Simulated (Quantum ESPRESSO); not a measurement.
## AlP under uniaxial strain along [110]

How do the gap, the valleys and the masses of AlP change under stress along [110]? The cell was relaxed beforehand at this level; its volume lies 3.1 % over that of the starting entry.

Method: DFT PBE, scalar-relativistic, plane waves, PseudoDojo norm-conserving pseudopotentials, table sr-pbe-0.4.1-standard, in Quantum ESPRESSO 7.5.

This is a report of a sequence of runs, with most program output left out.

The database entry behind the starting cell differs from later determinations by our own check (0.1 to 0.3 % short, probably kX units), so it need not match the best structure at ambient conditions.

## (1) Starting point

The structure is cubic, space group F-43m (No. 216). The conventional cell has a = 5.506 Å, b = 5.506 Å, c = 5.506 Å, α = 90.00°, β = 90.00°, γ = 90.00°. Nearest to Al lie 4 P at 2.38 Å. Nearest to P lie 4 Al at 2.38 Å. Farther neighbours are not listed.

## (2) Ground state

The ground state of the cell from which the strained cells are made.

Input file scf.in:

```
&control
   calculation = 'scf'
   prefix = 'x'
   outdir = './tmp'
   pseudo_dir = './pseudo'
   tprnfor = .true.
   tstress = .true.
/
&system
   ibrav = 0
   nat = 2
   ntyp = 2
   ecutwfc = 44.0
   occupations = 'fixed'
   nbnd = 6
/
&electrons
   conv_thr = 1.0d-12
   mixing_beta = 0.7
   electron_maxstep = 100
/
ATOMIC_SPECIES
 Al     26.9815  Al.upf
 P      30.9738  P.upf
CELL_PARAMETERS angstrom
     0.000000000    2.753226799    2.753226799
     2.753226799    0.000000000    2.753226799
     2.753226799    2.753226799    0.000000000
ATOMIC_POSITIONS crystal
 Al     0.000000000   0.000000000   0.000000000
 P      0.750000000   0.750000000   0.750000000
K_POINTS automatic
 8 8 8 0 0 0
```

Command:

```sh
$ OMP_NUM_THREADS=1 mpirun -n 4 pw.x -nk 4 -in scf.in > scf.out
```

Run time: 2.2 s. Hardware: 4 MPI ranks of Arm Neoverse V1, shared host; peak memory 0.08 GiB.

This step gave:

| Quantity | Value |
| --- | --- |
| free energy | -252.7605 eV |
| energy per atom | -126.3802 eV |
| volume per atom | 20.87 Å³ |
| pressure | 0.002 GPa |
| gap on the ground-state mesh | 1.625 eV |

At this level the gap is 1.63 eV on the k-mesh of the self-consistent run, which can miss the band edges.

## (3) Cell, strain +0 %

The unstrained member of the series.

scf.in, as its differences from that of step 2:

```diff
@@ -13,7 +13,8 @@
    ecutwfc = 44.0
-   occupations = 'fixed'
-   nbnd = 6
+   occupations = 'smearing'
+   smearing = 'gaussian'
+   degauss = 0.001
 /
 &electrons
-   conv_thr = 1.0d-12
+   conv_thr = 1.0d-10
    mixing_beta = 0.7
```

Run time: 1.9 s. Hardware: 4 MPI ranks; peak memory 0.08 GiB.

The pressure is 0.00 GPa.

The run ends at a pressure of 0.00 GPa.

## (4) Band edges, strain +0 %

Central differences along 13 directions give the curvature at each extremum. Two step lengths are used, which the caption names.

Input file bands.in:

```
&control
  verbosity = 'high'
   calculation = 'bands'
   prefix = 'x'
   outdir = './tmp'
   pseudo_dir = './pseudo'
/
&system
  nbnd = 12
   ibrav = 0
   nat = 2
   ntyp = 2
   ecutwfc = 44.0
   occupations = 'smearing'
   smearing = 'gaussian'
   degauss = 0.001
/
&electrons
  diago_full_acc = .true.
  diago_thr_init = 1.0d-9
   conv_thr = 1.0d-10
   mixing_beta = 0.7
   electron_maxstep = 100
/
ATOMIC_SPECIES
 Al     26.9815  Al.upf
 P      30.9738  P.upf
CELL_PARAMETERS angstrom
     0.000000000    2.753226799    2.753226799
     2.753226799    0.000000000    2.753226799
     2.753226799    2.753226799    0.000000000
ATOMIC_POSITIONS crystal
 Al     0.000000000   0.000000000   0.000000000
 P      0.750000000   0.750000000   0.750000000
K_POINTS crystal
 106
   0.000000000 -0.500000000 -0.500000000 1
   0.000000000 -0.482472414 -0.482472414 1
   0.017527586 -0.500000000 -0.482472414 1
   0.017527586 -0.482472414 -0.500000000 1
   0.012393875 -0.487606125 -0.475212250 1
  -0.012393875 -0.487606125 -0.500000000 1
   0.012393875 -0.475212250 -0.487606125 1
  -0.012393875 -0.500000000 -0.487606125 1
      [... 98 more points cut here ...]
```

Command:

```sh
$ OMP_NUM_THREADS=1 mpirun -n 4 pw.x -nk 4 -in bands.in > bands.out
```

The job ended after 5.8 s (4 MPI ranks; peak memory 0.08 GiB).

Principal masses from central differences at 0.008 and 0.03 1/Å; none where several bands meet, where no mass tensor could be fitted or where the gap at the point is too small for a parabola; 0.04 and 0.08 1/Å away from Γ, extrapolated to zero step, since the plane-wave count jumps with k. Band extrema:

```
      band  point  k1   k2   k3  valleys in the zone  degeneracy  E - E_VBM (eV)  direct gap there (eV)  m1 (m_e)  m2 (m_e)  m3 (m_e)  DOS mass of one valley (m_e)  conductivity mass (m_e)  non-parabolicity (1/eV)
conduction      X   0  0.5  0.5                    3           1           1.625                  3.677     0.252     0.252     0.809                         0.372                    0.327                        -
   valence      Γ   0    0    0                    1           3               0                   3.07         -         -         -                             -                        -                        -
```

The gap is 1.625 eV. Spin–orbit coupling, left out, would remix the top valence bands.

## (5) Cell, strain -0.5 %

The strain along the axis is imposed. The two axes across it are adjusted in a few runs until their stresses vanish, with the ions relaxed where symmetry leaves them free; the last run is shown.

The cell differs from the one that the last finished run ended in (c 3.894 → 3.874 Å).

Input file relax.in:

```
&control
   calculation = 'relax'
   prefix = 'x'
   outdir = './tmp'
   pseudo_dir = './pseudo'
   tprnfor = .true.
   tstress = .true.
   forc_conv_thr = 1.5d-04
   etot_conv_thr = 1.0d-06
   nstep = 40
/
&system
   ibrav = 0
   nat = 2
   ntyp = 2
   ecutwfc = 44.0
   occupations = 'smearing'
   smearing = 'gaussian'
   degauss = 0.001
/
&electrons
   conv_thr = 1.0d-10
   mixing_beta = 0.7
   electron_maxstep = 100
/
&ions
/
ATOMIC_SPECIES
 Al     26.9815  Al.upf
 P      30.9738  P.upf
CELL_PARAMETERS angstrom
    -0.007158390    2.746619055    2.759421559
     2.746619055   -0.007158390    2.759421559
     2.739460665    2.739460665    0.000000000
ATOMIC_POSITIONS crystal
 Al     0.000000000   0.000000000   0.000000000
 P      0.750000000   0.750000000   0.750000000
K_POINTS automatic
 8 8 8 0 0 0
```

Command:

```sh
$ OMP_NUM_THREADS=1 mpirun -n 4 pw.x -nk 4 -in relax.in > relax.out
```

Elapsed: 9.6 s, on 4 MPI ranks; peak memory 0.21 GiB.

No atom moved by 0.005 Å in the relaxation.

With a free strain of +0.02 % and +0.22 %, built into this cell, the stress on the free axes is gone.

## (6) Band edges, strain -0.5 %

Input file bands.in:

```
&control
  verbosity = 'high'
   calculation = 'bands'
   prefix = 'x'
   outdir = './tmp'
   pseudo_dir = './pseudo'
/
&system
  nbnd = 12
   ibrav = 0
   nat = 2
   ntyp = 2
   ecutwfc = 44.0
   occupations = 'smearing'
   smearing = 'gaussian'
   degauss = 0.001
/
&electrons
  diago_full_acc = .true.
  diago_thr_init = 1.0d-9
   conv_thr = 1.0d-10
   mixing_beta = 0.7
   electron_maxstep = 100
/
ATOMIC_SPECIES
 Al     26.9815  Al.upf
 P      30.9738  P.upf
CELL_PARAMETERS angstrom
    -0.007158390    2.746619055    2.759421559
     2.746619055   -0.007158390    2.759421559
     2.739460665    2.739460665    0.000000000
ATOMIC_POSITIONS crystal
 Al     0.000378646   0.000378646  -0.000378646
 P      0.749621354   0.749621354   0.750378646
K_POINTS crystal
 159
   0.000000000  0.500000000  0.500000000 1
  -0.000045572  0.517485520  0.517439948 1
   0.017485520  0.499954428  0.517439948 1
   0.017567023  0.517567023  0.500000000 1
   0.012331906  0.512331906  0.524663811 1
  -0.012396354  0.512396354  0.500000000 1
   0.012389537  0.524785891  0.512331906 1
  -0.012453985  0.499942368  0.512331906 1
      [... 151 more points cut here ...]
```

Command:

```sh
$ OMP_NUM_THREADS=1 mpirun -n 4 pw.x -nk 4 -in bands.in > bands.out
```

Elapsed: 7.8 s, on 4 MPI ranks; peak memory 0.21 GiB; 31 s of CPU time.

Principal masses from central differences at 0.008 and 0.03 1/Å; none where several bands meet, where no mass tensor could be fitted or where the gap at the point is too small for a parabola; 0.04 and 0.08 1/Å away from Γ, extrapolated to zero step, since the plane-wave count jumps with k; none for the valence maximum, since another band lies close below it and the curvature changes within a few kT or between the two step lengths. Band extrema:

```
      band  point   k1   k2   k3  valleys in the zone  degeneracy  E - E_VBM (eV)  direct gap there (eV)  m1 (m_e)  m2 (m_e)  m3 (m_e)  DOS mass of one valley (m_e)  conductivity mass (m_e)  non-parabolicity (1/eV)
conduction      X    0  0.5  0.5                    2           1           1.583                   3.68     0.252     0.253     0.806                         0.372                    0.328                        -
conduction      X  0.5  0.5    0                    1           1           1.606                  3.639     0.235     0.268     0.805                          0.37                    0.325                        -
   valence      Γ    0    0    0                    1           1               0                  3.061         -         -         -                             -                        -                        -
```

The gap is 1.583 eV, -42 meV against the first member of the series.

## (7) Cell, strain +0.5 %

The cell differs from the one that the last finished run ended in (c 3.874 → 3.913 Å, α 60.2 → 59.8°, β 60.2 → 59.8°).

relax.in, as its differences from that of step 5:

```diff
@@ -31,5 +31,5 @@
 CELL_PARAMETERS angstrom
-    -0.007158390    2.746619055    2.759421559
-     2.746619055   -0.007158390    2.759421559
-     2.739460665    2.739460665    0.000000000
+     0.007158390    2.759834543    2.747032039
+     2.759834543    0.007158390    2.747032039
+     2.766992933    2.766992933    0.000000000
 ATOMIC_POSITIONS crystal
```

Command:

```sh
$ OMP_NUM_THREADS=1 mpirun -n 4 pw.x -nk 4 -in relax.in > relax.out
```

The job ended after 9.4 s (4 MPI ranks; peak memory 0.21 GiB).

Hardly anything moved in the relaxation; the energy changed by under 0.2 meV an atom.

With a free strain of -0.02 % and -0.22 %, built into this cell, the stress on the free axes is gone.

## (8) Band edges, strain +0.5 %

Input file bands.in:

```
&control
  verbosity = 'high'
   calculation = 'bands'
   prefix = 'x'
   outdir = './tmp'
   pseudo_dir = './pseudo'
/
&system
  nbnd = 12
   ibrav = 0
   nat = 2
   ntyp = 2
   ecutwfc = 44.0
   occupations = 'smearing'
   smearing = 'gaussian'
   degauss = 0.001
/
&electrons
  diago_full_acc = .true.
  diago_thr_init = 1.0d-9
   conv_thr = 1.0d-10
   mixing_beta = 0.7
   electron_maxstep = 100
/
ATOMIC_SPECIES
 Al     26.9815  Al.upf
 P      30.9738  P.upf
CELL_PARAMETERS angstrom
     0.007158390    2.759834543    2.747032039
     2.759834543    0.007158390    2.747032039
     2.766992933    2.766992933    0.000000000
ATOMIC_POSITIONS crystal
 Al    -0.000375971  -0.000375971   0.000375971
 P      0.750375971   0.750375971   0.749624029
K_POINTS crystal
 159
   0.000000000  0.500000000  0.500000000 1
   0.000045572  0.517569652  0.517615224 1
   0.017569652  0.500045572  0.517615224 1
   0.017488149  0.517488149  0.500000000 1
   0.012455844  0.512455844  0.524911689 1
  -0.012391396  0.512391396  0.500000000 1
   0.012398213  0.524789609  0.512455844 1
  -0.012333765  0.500057632  0.512455844 1
      [... 151 more points cut here ...]
```

Command:

```sh
$ OMP_NUM_THREADS=1 mpirun -n 4 pw.x -nk 4 -in bands.in > bands.out
```

It took 9.5 s on 4 MPI ranks; peak memory 0.21 GiB.

Principal masses from central differences at 0.008 and 0.03 1/Å; none where several bands meet, where no mass tensor could be fitted or where the gap at the point is too small for a parabola; 0.04 and 0.08 1/Å away from Γ, extrapolated to zero step, since the plane-wave count jumps with k. Band extrema:

```
      band  point   k1   k2   k3  valleys in the zone  degeneracy  E - E_VBM (eV)  direct gap there (eV)  m1 (m_e)  m2 (m_e)  m3 (m_e)  DOS mass of one valley (m_e)  conductivity mass (m_e)  non-parabolicity (1/eV)
conduction      X    0  0.5  0.5                    2           1           1.623                  3.674     0.251     0.252      0.81                         0.372                    0.327                        -
conduction      X  0.5  0.5    0                    1           1           1.598                   3.65     0.238     0.272     0.811                         0.375                     0.33                        -
   valence      Γ    0    0    0                    1           2               0                  3.033         -         -         -                             -                        -                        -
```

The gap is 1.598 eV, -27 meV against the first member of the series.

## (9) Cell, strain -1 %

The cell differs from the one that the last finished run ended in (c 3.913 → 3.855 Å, α 59.8 → 60.3°, β 59.8 → 60.3°; other edges change by under 0.2 %).

relax.in, as its differences from that of step 7:

```diff
@@ -31,5 +31,5 @@
 CELL_PARAMETERS angstrom
-     0.007158390    2.759834543    2.747032039
-     2.759834543    0.007158390    2.747032039
-     2.766992933    2.766992933    0.000000000
+    -0.014316779    2.740011310    2.765616320
+     2.740011310   -0.014316779    2.765616320
+     2.725694531    2.725694531    0.000000000
 ATOMIC_POSITIONS crystal
```

Command:

```sh
$ OMP_NUM_THREADS=1 mpirun -n 4 pw.x -nk 4 -in relax.in > relax.out
```

It took 9.8 s on 4 MPI ranks; peak memory 0.21 GiB; 39 s of CPU time.

No atom moved by 0.005 Å in the relaxation.

With a free strain of +0.04 % and +0.45 %, built into this cell, the stress on the free axes is gone.

## (10) Band edges, strain -1 %

Input file bands.in:

```
&control
  verbosity = 'high'
   calculation = 'bands'
   prefix = 'x'
   outdir = './tmp'
   pseudo_dir = './pseudo'
/
&system
  nbnd = 12
   ibrav = 0
   nat = 2
   ntyp = 2
   ecutwfc = 44.0
   occupations = 'smearing'
   smearing = 'gaussian'
   degauss = 0.001
/
&electrons
  diago_full_acc = .true.
  diago_thr_init = 1.0d-9
   conv_thr = 1.0d-10
   mixing_beta = 0.7
   electron_maxstep = 100
/
ATOMIC_SPECIES
 Al     26.9815  Al.upf
 P      30.9738  P.upf
CELL_PARAMETERS angstrom
    -0.014316779    2.740011310    2.765616320
     2.740011310   -0.014316779    2.765616320
     2.725694531    2.725694531    0.000000000
ATOMIC_POSITIONS crystal
 Al     0.000759940   0.000759940  -0.000759940
 P      0.749240060   0.749240060   0.750759940
K_POINTS crystal
 159
   0.000000000  0.500000000  0.500000000 1
  -0.000091143  0.517443454  0.517352310 1
   0.017443454  0.499908857  0.517352310 1
   0.017606460  0.517606460  0.500000000 1
   0.012269936  0.512269936  0.524539873 1
  -0.012398833  0.512398833  0.500000000 1
   0.012385199  0.524784032  0.512269936 1
  -0.012514096  0.499884737  0.512269936 1
      [... 151 more points cut here ...]
```

Command:

```sh
$ OMP_NUM_THREADS=1 mpirun -n 4 pw.x -nk 4 -in bands.in > bands.out
```

It took 7.7 s on 4 MPI ranks; peak memory 0.21 GiB; 30 s of CPU time.

Principal masses from central differences at 0.008 and 0.03 1/Å; none where several bands meet, where no mass tensor could be fitted or where the gap at the point is too small for a parabola; 0.04 and 0.08 1/Å away from Γ, extrapolated to zero step, since the plane-wave count jumps with k. Band extrema:

```
      band  point   k1   k2   k3  valleys in the zone  degeneracy  E - E_VBM (eV)  direct gap there (eV)  m1 (m_e)  m2 (m_e)  m3 (m_e)  DOS mass of one valley (m_e)  conductivity mass (m_e)  non-parabolicity (1/eV)
conduction      X    0  0.5  0.5                    2           1            1.54                  3.683     0.252     0.254     0.804                         0.372                    0.328                        -
conduction      X  0.5  0.5    0                    1           1           1.582                  3.598     0.221     0.285     0.802                         0.369                    0.323                        -
   valence      Γ    0    0    0                    1           1               0                  3.047     0.147     0.573      6.71                         0.827                    0.346                        -
```

The gap is 1.540 eV, -85 meV against the first member of the series.

## (11) Cell, strain +1 %

The cell differs from the one that the last finished run ended in (c 3.855 → 3.933 Å, α 60.3 → 59.7°, β 60.3 → 59.7°; other edges change by under 0.2 %).

relax.in, as its differences from that of step 9:

```diff
@@ -31,5 +31,5 @@
 CELL_PARAMETERS angstrom
-    -0.014316779    2.740011310    2.765616320
-     2.740011310   -0.014316779    2.765616320
-     2.725694531    2.725694531    0.000000000
+     0.014076754    2.766682313    2.740223097
+     2.766682313    0.014076754    2.740223097
+     2.780759067    2.780759067    0.000000000
 ATOMIC_POSITIONS crystal
```

Command:

```sh
$ OMP_NUM_THREADS=1 mpirun -n 4 pw.x -nk 4 -in relax.in > relax.out
```

The job ended after 9.5 s (4 MPI ranks; peak memory 0.21 GiB; 38 s of CPU time).

With a free strain of -0.02 % and -0.47 %, built into this cell, the stress on the free axes is gone.

## (12) Band edges, strain +1 %

Input file bands.in:

```
&control
  verbosity = 'high'
   calculation = 'bands'
   prefix = 'x'
   outdir = './tmp'
   pseudo_dir = './pseudo'
/
&system
  nbnd = 12
   ibrav = 0
   nat = 2
   ntyp = 2
   ecutwfc = 44.0
   occupations = 'smearing'
   smearing = 'gaussian'
   degauss = 0.001
/
&electrons
  diago_full_acc = .true.
  diago_thr_init = 1.0d-9
   conv_thr = 1.0d-10
   mixing_beta = 0.7
   electron_maxstep = 100
/
ATOMIC_SPECIES
 Al     26.9815  Al.upf
 P      30.9738  P.upf
CELL_PARAMETERS angstrom
     0.014076754    2.766682313    2.740223097
     2.766682313    0.014076754    2.740223097
     2.780759067    2.780759067    0.000000000
ATOMIC_POSITIONS crystal
 Al    -0.000737139  -0.000737139   0.000737139
 P      0.750737139   0.750737139   0.749262861
K_POINTS crystal
 159
   0.000000000  0.500000000  0.500000000 1
   0.000089615  0.517613247  0.517702862 1
   0.017613247  0.500089615  0.517702862 1
   0.017444802  0.517444802  0.500000000 1
   0.012517814  0.512517814  0.525035628 1
  -0.012391078  0.512391078  0.500000000 1
   0.012398705  0.524789784  0.512517814 1
  -0.012271970  0.500119108  0.512517814 1
      [... 151 more points cut here ...]
```

Command:

```sh
$ OMP_NUM_THREADS=1 mpirun -n 4 pw.x -nk 4 -in bands.in > bands.out
```

Elapsed: 9.5 s, on 4 MPI ranks; peak memory 0.21 GiB.

Principal masses from central differences at 0.008 and 0.03 1/Å; none where several bands meet, where no mass tensor could be fitted or where the gap at the point is too small for a parabola; 0.04 and 0.08 1/Å away from Γ, extrapolated to zero step, since the plane-wave count jumps with k; none for the valence maximum, since another band lies close below it and the curvature changes within a few kT or between the two step lengths. Band extrema:

```
      band  point   k1   k2   k3  valleys in the zone  degeneracy  E - E_VBM (eV)  direct gap there (eV)  m1 (m_e)  m2 (m_e)  m3 (m_e)  DOS mass of one valley (m_e)  conductivity mass (m_e)  non-parabolicity (1/eV)
conduction      X    0  0.5  0.5                    2           1           1.622                   3.67      0.25     0.252     0.812                         0.371                    0.326                        -
conduction      X  0.5  0.5    0                    1           1           1.567                  3.622     0.226     0.295     0.814                         0.379                    0.332                        -
   valence      Γ    0    0    0                    1           1               0                  2.993         -         -         -                             -                        -                        -
```

The gap is 1.567 eV, -58 meV against the first member of the series.

## (13) Cell, strain -1.5 %

The cell differs from the one that the last finished run ended in (c 3.933 → 3.835 Å, α 59.7 → 60.5°, β 59.7 → 60.5°).

relax.in, as its differences from that of step 11:

```diff
@@ -31,5 +31,5 @@
 CELL_PARAMETERS angstrom
-     0.014076754    2.766682313    2.740223097
-     2.766682313    0.014076754    2.740223097
-     2.780759067    2.780759067    0.000000000
+    -0.021115132    2.733043529    2.772732352
+     2.733043529   -0.021115132    2.772732352
+     2.711928397    2.711928397    0.000000000
 ATOMIC_POSITIONS crystal
```

Command:

```sh
$ OMP_NUM_THREADS=1 mpirun -n 4 pw.x -nk 4 -in relax.in > relax.out
```

The job ended after 11 s (4 MPI ranks; peak memory 0.21 GiB).

With a free strain of +0.03 % and +0.71 %, built into this cell, the stress on the free axes is gone.

[end of part 1 of 2]

[Launcher and loader lines and one remark on files are left out of these logs.]

[Logs are printed without paths, hosts, clocks, repeated set-up lines and the standing remarks that a program may print on its own settings, such as how far it seeks lower states.]

[Hosts, paths, dates, database ids (printed as entryN), source tags and the programs' standing remarks are cut or masked in the printed files.]
